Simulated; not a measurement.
# The antisite Si_Li (site 2) in Li2Si2O5 (Ccc2) at charge +2, part 2 of 2

Wanted: the geometry of Si_Li (site 2) at charge +2 in Li2Si2O5 (Ccc2), and the states that it brings. We take a cell of 72 host atoms with 1 Li taken out and 1 Si put in.

Plane-wave PAW DFT, LDA; relaxation and single points of a defect supercell at fixed charge in a uniform background.

So far: Set-up; Relaxation, LDA.

## 3. Single point

Level of this step: plane-wave PAW DFT, LDA; single point of a charged defect supercell on the structure relaxed with LDA.

This run also reports how far each state near the gap is spread, and the spin density at the nuclei.

qp2_M1.point/input.yaml

```yaml
crystal:
  checkpoint: "../qp2_M1.relax.run"
  host: checkpoint
total_charge: 2
basis:
  ecutwfc: 420
  xc_grid: 2
hamiltonian:
  xc: lda
kpoints:
  mp_grid: { grid: [1, 1, 1], shift: [0.25, 0.25, 0.25] }
magnetization:
  spin_polarized: true
  initial_magnetization: 1
  spin_locking: { lock_magnetization: hard }
scf:
  occupations: { method: fixed }
  max_iter: 80
output:
  forces: true
  eigenvalues: true
  charged_corrections:
    epsilon: [2.54, 2.55, 2.58]
    static_epsilon: [4.89, 4.83, 5.42]
    defect_position: [0.452734, 0.604249, 0.114351]
  eigenstates: { localisation: true }
  populations: true
  efg: {}
checkpoint:
  write: "../qp2_M1.point.run"
  compress: false
  write_wavefunctions: false
  write_every: 100000
```

Started as:

```console
dft run input.yaml --threads 2 --pin off --max-ram 3768MiB --backend cpu --events-out ev --progress --plain --runs-dir out
```

Numbers of over 12 decimals in the logs are rounded to 6 here.

The log of the run:

```text
[...]
crystal.checkpoint: the structure is that of <dir>, a `relax` run, at its step 20: its result, under lda at a charge of 2 e; 72 atoms read, 0 with a starting moment; no density is read with it (checkpoint.read); crystal.structure_sha256 for this input is
[...]
Crystal: 72 atoms, lattice volume = 785.909 Å³
Basis set: ecut = 420 eV, 15371 PW (Γ), exchange–correlation on 128×160×108 points (8 copies of the dense FFT grid, shifted against one another)
Bands: 248, of which v1, the nominal top of the filled ones, is band 176 counted from 1 (175 counted from 0)
Symmetry: 1 space group operations
[...]
k-points: 1
[...]
Starting moments: Σ|m| = 1 μB on 72 of 72 sites
[...]
SCF iter   1: F=—  HF=-35732.990669 eV  |F-HF|=—  |Δ(HF+E_count)|=         —  Δρ=6.17e-2 (↑6.07e-2 ↓6.17e-2)  dr2=1.43e2  dr2_m=1.73e-1  M=1.000 μB ∫|m|=1.026 μB  β_m=0.30  ethr=3.10e-3  ⟨swp⟩=5.0  Hψ=1764  notcnv=0  defer=138
[...]
SCF iter  12: F=-35684.638715 eV  HF=-35684.638715 eV  |F-HF|=2.65e-9  |Δ(HF+E_count)|=   8.59e-9  Δρ=7.94e-7 (↑7.94e-7 ↓7.89e-7)  dr2=1.78e-8  dr2_m=5.21e-11  M=1.000 μB ∫|m|=1.033 μB  ethr=2.85e-11  ⟨swp⟩=16.5  Hψ=3159  notcnv=0
SCF 1 converged in 12 iterations: F = -35684.638715 eV  dr2 = 1.78e-8
[...]
SCF converged after 12 iterations
[...]
Magnetization: 1.0000 μB (176.0000 up, 175.0000 down)
Absolute magnetization: 1.0349 μB (∫|ρ↑−ρ↓|, with the PAW one-centre terms)
[...]
Per-site moments (μB) at R_I (Å): [(5.119579947760196e-6, 0.784517), (6.669710498772492e-5, 0.785096), (0.000225104, 0.740001), [... 69 left out ...]
Free energy (F): -35684.638715 eV
[...]
Internal energy: -35684.638715 eV  (E = F + TS)
E sigma→0 (E₀):  -35684.638715 eV
Fermi energy:    5.534134 (↑ 5.534134, ↓ 3.051096) eV
[...]
--- Forces (eV/Å), atoms counted from 1 ---
  atom   1  Li     0.00004227     0.00118105    -0.00302478
  atom   2  Li    -0.00607697     0.00374681    -0.00328768
  atom   3  Li     0.00154069     0.00510426    -0.01687953
  [... 16 atoms left out ...]
  atom  20  Si     0.02081597     0.00696953     0.00172265
  [... 5 atoms left out ...]
  atom  26  Si    -0.00720957    -0.00813709     0.00371110
  [... 3 atoms left out ...]
  atom  30  O      0.00651145     0.00184231     0.00264016
  [... 15 atoms left out ...]
  atom  46  O     -0.00125533    -0.00713545    -0.00338989
  [... 8 atoms left out ...]
  atom  55  Li    -0.00583007     0.00032346     0.00487688
  [... 6 atoms left out ...]
  atom  62  Si    -0.01177856    -0.00342302     0.01157568
  [... 3 atoms left out ...]
  atom  66  O      0.01169188     0.01163955    -0.00992723
  [... 1 atom left out ...]
  atom  68  O     -0.00781340     0.00015521    -0.00363209
  [... 3 atoms left out ...]
  atom  72  O     -0.01906011     0.00718368     0.00577344
  max |Σ_I F_I| component: 2.15e-5 eV/Å
--- PAW observables at the nuclei: V_zz in 10²¹ V/m², potentials from the cell's mean, atoms counted from 1 ---
  [... 4 lines on atoms farther from the defect left out ...]
  atom   3  Li V_zz =    -0.259434   η = 0.2613   by run symmetry: allowed
            electrostatic potential = -167.004216 V   contact ρ = 91.528898 e/Å³   contact ρ_s (e/Å³): all electrons +0.007722, valence +0.007600
  [... 32 lines on atoms farther from the defect left out ...]
  atom  20  Si V_zz =    -3.165315   η = 0.2850   by run symmetry: allowed
[...]
atom  26  Si V_zz =    +1.743817   η = 0.5412   by run symmetry: allowed
[...]
atom  30  O  V_zz =    +7.239177   η = 0.6934   by run symmetry: allowed
[...]
atom  46  O  V_zz =    +8.628540   η = 0.3040   by run symmetry: allowed
[...]
atom  55  Li V_zz =    +0.252735   η = 0.6066   by run symmetry: allowed
[...]
atom  62  Si V_zz =    -2.530807   η = 0.6651   by run symmetry: allowed
[...]
atom  66  O  V_zz =    -4.349549   η = 0.6391   by run symmetry: allowed
[...]
atom  68  O  V_zz =    +6.668224   η = 0.6388   by run symmetry: allowed
[...]
atom  72  O  V_zz =    +8.249612   η = 0.3117   by run symmetry: allowed
[...]
F Makov-Payne    = n/a  (the rows are of the electrons' constant alone; dft place-levels tells what screens the charge)
[...]
--- Band table (eV) ---
[...]
--- Löwdin populations: 72 sites ---
  site symbol       q [e]    m [muB]
     0     Li      2.2199     0.0002
     1     Li      2.2158     0.0001
     2     Li      2.2039     0.0105
  [... 16 atoms left out ...]
    19     Si      2.7509     0.5960
  [... 5 atoms left out ...]
    25     Si      2.2805     0.0020
  [... 3 atoms left out ...]
    29      O      6.7738     0.0603
  [... 15 atoms left out ...]
    45      O      6.7744     0.0323
  [... 8 atoms left out ...]
    54     Li      2.2188     0.0040
  [... 6 atoms left out ...]
    61     Si      2.3161    -0.0039
  [... 3 atoms left out ...]
    65      O      6.9271     0.0493
  [... 1 atom left out ...]
    67      O      6.7265     0.1111
  [... 3 atoms left out ...]
    71      O      6.7805     0.0596
  spilling = 0.012582 (of n_electrons = 351.000000)
```

It took 70 s on 2 threads of Arm Neoverse V2, shared host; peak memory 2.1 GiB; 2.3 min of CPU time.

In the SCF lines HF is the Harris–Foulkes energy and dr2 the Hartree energy of the density residual, in eV; the loop may stop once dr2 is under the threshold and the program's other checks hold. Hψ counts applications of the Hamiltonian.

From eigenstates.tsv, first k-point; energies on the run's zero. The participation number counts the atoms that a state is spread over, of 72; bands count from 0.

| spin | band | energy (eV) | occupation | participation | largest share on | share |
| --- | --- | --- | --- | --- | --- | --- |
| down | 169 | 2.798 | 1.00 | 19.0 | O12 | 0.13 |
| down | 170 | 2.822 | 1.00 | 19.8 | O12 | 0.13 |
| down | 171 | 2.862 | 1.00 | 19.4 | O64 | 0.11 |
| down | 172 | 2.949 | 1.00 | 14.4 | O54 | 0.15 |
| down | 173 | 2.956 | 1.00 | 13.3 | O48 | 0.17 |
| down | 174 | 3.051 | 1.00 | 5.7 | O18 | 0.36 |
| down | 175 | 6.396 | 0.00 | 4.3 | Si20 | 0.44 |
| down | 176 | 8.821 | 0.00 | 42.1 | O31 | 0.07 |
| down | 177 | 9.110 | 0.00 | 37.3 | Si20 | 0.11 |
| down | 178 | 9.551 | 0.00 | 32.6 | Si20 | 0.11 |
| down | 179 | 9.757 | 0.00 | 35.4 | Si20 | 0.11 |
| up | 170 | 2.818 | 1.00 | 20.4 | O12 | 0.11 |
| up | 171 | 2.857 | 1.00 | 18.9 | O54 | 0.12 |
| up | 172 | 2.944 | 1.00 | 12.5 | O54 | 0.19 |
| up | 173 | 2.954 | 1.00 | 11.7 | O48 | 0.20 |
| up | 174 | 3.050 | 1.00 | 5.6 | O18 | 0.37 |
| up | 175 | 5.534 | 1.00 | 4.1 | Si20 | 0.44 |
| up | 176 | 8.685 | 0.00 | 20.2 | Si20 | 0.16 |
| up | 177 | 8.942 | 0.00 | 33.3 | Si20 | 0.12 |
| up | 178 | 9.404 | 0.00 | 34.5 | Si20 | 0.11 |
| up | 179 | 9.626 | 0.00 | 35.7 | Si20 | 0.10 |
| up | 180 | 9.963 | 0.00 | 49.8 | Si20 | 0.06 |

Under LDA at one point at (¼, ¼, ¼), the highest filled state is spin up, spread over 4 of 72 atoms, and the lowest empty one, 0.86 eV above it, is spin down, spread over 4 of 72 atoms.

Löwdin populations of the atoms near the centre, and their excess over far atoms of the same element, which can also hold differences between inequivalent host sites (the log counts sites from 0):

| atom | distance from the centre (Å) | electrons | excess |
| --- | --- | --- | --- |
| Si20 | 0.11 | 2.751 | 0.424 |
| O30 | 1.65 | 6.774 | -0.089 |
| O46 | 1.69 | 6.774 | -0.088 |
| O72 | 1.82 | 6.780 | -0.082 |
| O68 | 2.38 | 6.727 | -0.136 |
| O66 | 2.58 | 6.927 | 0.064 |
| Li3 | 2.60 | 2.204 | -0.015 |
| Si26 | 2.87 | 2.280 | -0.047 |

The largest moments in the atoms' spheres: Si20 0.14, O68 0.10, O72 0.06, O30 0.06, O66 0.04, O46 0.04 μB.

Isotropic hyperfine couplings from the contact spin densities (Fermi contact term with core polarisation, no dipolar part), the largest:

| atom | isotope | distance from the centre (Å) | contact spin density (e/Å³) | A (MHz) |
| --- | --- | --- | --- | --- |
| Si20 | 29Si | 0.11 | 14.2 | -1866.0 |
| O68 | 17O | 2.38 | 1.27 | -114.4 |
| O72 | 17O | 1.82 | 0.955 | -85.8 |
| O30 | 17O | 1.65 | 0.793 | -71.3 |
| O46 | 17O | 1.69 | 0.659 | -59.2 |
| O66 | 17O | 2.58 | 0.441 | -39.6 |
| Si6 | 29Si | 3.12 | 0.0599 | -7.9 |
| Si62 | 29Si | 2.99 | -0.0580 | 7.6 |
| O31 | 17O | 3.70 | 0.0646 | -5.8 |
| O70 | 17O | 4.23 | 0.0523 | -4.7 |

## 4. A twin run

The same structure is run with another model, to see what that does to the forces and levels; the change is named below.

qp2_M1.try1/input.yaml

```yaml
crystal:
  lattice:
    - [0.0, 0.0, 9.45011275]
    - [-11.46880716, 0.0, 0.0]
    - [2.86720179, -7.25132004, 0.0]
  atoms:
    - { symbol: Li, position: [0.20014205, 0.04852827, 0.88571295] }
    - { symbol: Li, position: [0.4568997, 0.0994882, 0.10297768] }
    - { symbol: Li, position: [0.4378076, 0.37735155, 0.86914587] }
    - { symbol: Li, position: [0.1902656, 0.4426971, 0.10786194] }
[... 14 atom lines left out ...]
    - { symbol: Li, position: [0.19141365, 0.54126077, 0.87048131] }
    - { symbol: Si, position: [0.45871744, 0.60150378, 0.1011958] }
[... 5 atom lines left out ...]
    - { symbol: Si, position: [0.21100292, 0.74915647, 0.29686714] }
[... 3 atom lines left out ...]
    - { symbol: O, position: [0.27919228, 0.62167908, 0.13524623] }
[... 15 atom lines left out ...]
    - { symbol: O, position: [0.48443827, 0.46876653, 0.1449541] }
[... 8 atom lines left out ...]
    - { symbol: Li, position: [0.72050189, 0.54326395, 0.88311978] }
[... 6 atom lines left out ...]
    - { symbol: Si, position: [0.7031177, 0.75171717, 0.31059093] }
[... 3 atom lines left out ...]
    - { symbol: O, position: [0.72422593, 0.62038814, 0.14309432] }
[... 1 atom line left out ...]
    - { symbol: O, position: [0.53742111, 0.79696808, 0.33257968] }
[... 3 atom lines left out ...]
    - { symbol: O, position: [0.48571828, 0.54212059, 0.8671275] }
  host:
    repeats: [2, 2, 1]
    atoms:
      - { symbol: Li, position: [0.40459393, 0.09467187, 0.88633699] }
      - { symbol: Li, position: [0.90459393, 0.20833488, 0.11366301] }
      # ... 16 more atoms of the perfect host
total_charge: 2
basis:
  ecutwfc: 420
  xc_grid: 2
hamiltonian:
  xc: lda
  dispersion: d3bjatm
kpoints:
  mp_grid: { grid: [1, 1, 1], shift: [0.25, 0.25, 0.25] }
magnetization:
  spin_polarized: true
  initial_magnetization: 1
  spin_locking: { lock_magnetization: hard }
scf:
  occupations: { method: fixed }
  max_iter: 80
output:
  forces: true
  eigenvalues: true
  charged_corrections:
    epsilon: [2.54, 2.55, 2.58]
    static_epsilon: [4.89, 4.83, 5.42]
    defect_position: [0.452734, 0.604249, 0.114351]
```

The log of the run:

```text
[...]
Warning: the engine holds no damping parameters fitted to this dispersion correction and functional, so the run takes those fitted to pbe (hamiltonian.dispersion, under Limitations)
[...]
Crystal: 72 atoms, lattice volume = 785.909 Å³
Basis set: ecut = 420 eV, 15371 PW (Γ), exchange–correlation on 128×160×108 points (8 copies of the dense FFT grid, shifted against one another)
Bands: 248, of which v1, the nominal top of the filled ones, is band 176 counted from 1 (175 counted from 0)
Symmetry: 1 space group operations
[...]
k-points: 1
[...]
Starting moments: Σ|m| = 1 μB on 72 of 72 sites
[...]
SCF iter   1: F=—  HF=-35744.742624 eV  |F-HF|=—  |Δ(HF+E_count)|=         —  Δρ=6.17e-2 (↑6.07e-2 ↓6.17e-2)  dr2=1.43e2  dr2_m=1.73e-1  M=1.000 μB ∫|m|=1.026 μB  β_m=0.30  ethr=3.10e-3  ⟨swp⟩=5.0  Hψ=1764  notcnv=0  defer=138
[...]
SCF iter  12: F=-35696.390660 eV  HF=-35696.390660 eV  |F-HF|=2.68e-9  |Δ(HF+E_count)|=   8.62e-9  Δρ=7.94e-7 (↑7.94e-7 ↓7.89e-7)  dr2=1.78e-8  dr2_m=5.23e-11  M=1.000 μB ∫|m|=1.033 μB  ethr=2.85e-11  ⟨swp⟩=16.5  Hψ=3159  notcnv=0
SCF 1 converged in 12 iterations: F = -35696.390660 eV  dr2 = 1.78e-8
[...]
SCF converged after 12 iterations
[...]
Magnetization: 1.0000 μB (176.0000 up, 175.0000 down)
Absolute magnetization: 1.0349 μB (∫|ρ↑−ρ↓|, with the PAW one-centre terms)
[...]
Per-site moments (μB) at R_I (Å): [(5.119849255140161e-6, 0.784517), (6.669762609503938e-5, 0.785096), (0.000225104, 0.740001), [... 69 left out ...]
Free energy (F): -35696.390660 eV
[...]
Internal energy: -35696.390660 eV  (E = F + TS)
E sigma→0 (E₀):  -35696.390660 eV
Fermi energy:    5.534134 (↑ 5.534134, ↓ 3.051095) eV
[...]
--- Forces (eV/Å), atoms counted from 1 ---
  atom   1  Li    -0.00798005    -0.00016496    -0.00282828
  atom   2  Li    -0.01401514     0.00544218    -0.00413919
  atom   3  Li     0.00915227     0.00383001    -0.01641916
  [... 16 atoms left out ...]
  atom  20  Si     0.01261066     0.01135419     0.00176373
  [... 5 atoms left out ...]
  atom  26  Si    -0.00064942    -0.00173427     0.00373031
  [... 3 atoms left out ...]
  atom  30  O      0.00537135     0.00752566     0.00338152
  [... 15 atoms left out ...]
  atom  46  O     -0.00114711    -0.00256475    -0.00083813
  [... 8 atoms left out ...]
  atom  55  Li    -0.01196702    -0.00090906     0.00538207
  [... 6 atoms left out ...]
  atom  62  Si    -0.00770045    -0.00138431     0.00929167
  [... 3 atoms left out ...]
  atom  66  O      0.01156099     0.01848810    -0.00806619
  [... 1 atom left out ...]
  atom  68  O     -0.00272765    -0.00121790    -0.00636419
  [... 3 atoms left out ...]
  atom  72  O     -0.01827524     0.00301286     0.00866737
  max |Σ_I F_I| component: 2.18e-5 eV/Å
[...]
--- Band table (eV) ---
[...]
```

It took 63 s on 2 threads; peak memory 2.1 GiB; 2.1 min of CPU time.

The change under test: hamiltonian.dispersion = "d3bjatm". Keys that steer the run, such as step limits, occupations and the start, can differ too, as the input shows.

The dispersion term adds to the total energy, which moves by -11.75 eV. The largest force component is 0.028 eV/Å, against 0.023 at the end of the first run.

## 5. What came out

```
charge                                                                 : +2
total moment                                                           : 1.00 μB, locked in the input
energy gained in the first finished relaxation of this state as set up : 2.95 eV, from the randomly displaced start
largest displacement from the ideal sites                              : 0.46 Å
neighbours of Si20                                                     : O 1.70, O 1.72, O 1.72, O 2.42, O 2.53, Li 2.55 Å
move of Si20 off its site                                              : 0.11 Å
highest filled state at the first k-point                              : spin up, spread over 4 of 72 atoms
lowest empty state at the first k-point                                : 0.86 eV above it, spin down, spread over 4 of 72 atoms
largest contact hyperfine coupling                                     : -1866 MHz (29Si, Si20)
```

In words: At charge +2 the cell relaxes by 2.95 eV from its start (a figure that depends in part on that start) in its first finished relaxation; after the last one (LDA) atoms stand up to 0.46 Å from the ideal sites; at the first k-point the highest filled state is spread over 4 of 72 atoms and the lowest empty one lies 0.86 eV above it. The energy fell by 2.949 eV from the randomly displaced start; against the sites as typed, O68 ends farthest off, by 0.46 Å, once the mean shift is taken out. Keep in mind: one k-point off the zone centre stands for the whole zone; the images are only 7.8 Å apart; LDA makes the gap too small and tends to spread out bound carriers.

[Logs are printed without paths, hosts, clocks, repeated set-up lines and the standing remarks that a program may print on its own settings, such as how far it seeks lower states.]

[Hosts, paths, dates, database ids (printed as entryN), source tags and the programs' standing remarks are cut or masked in the printed files.]

[A defect's name tells the site on which it was built; relaxed atoms can leave that site.]

[For some hosts the program warned that the k-mesh of the response run may be too coarse for force constants and the static dielectric constant; such warnings are not shown here.]
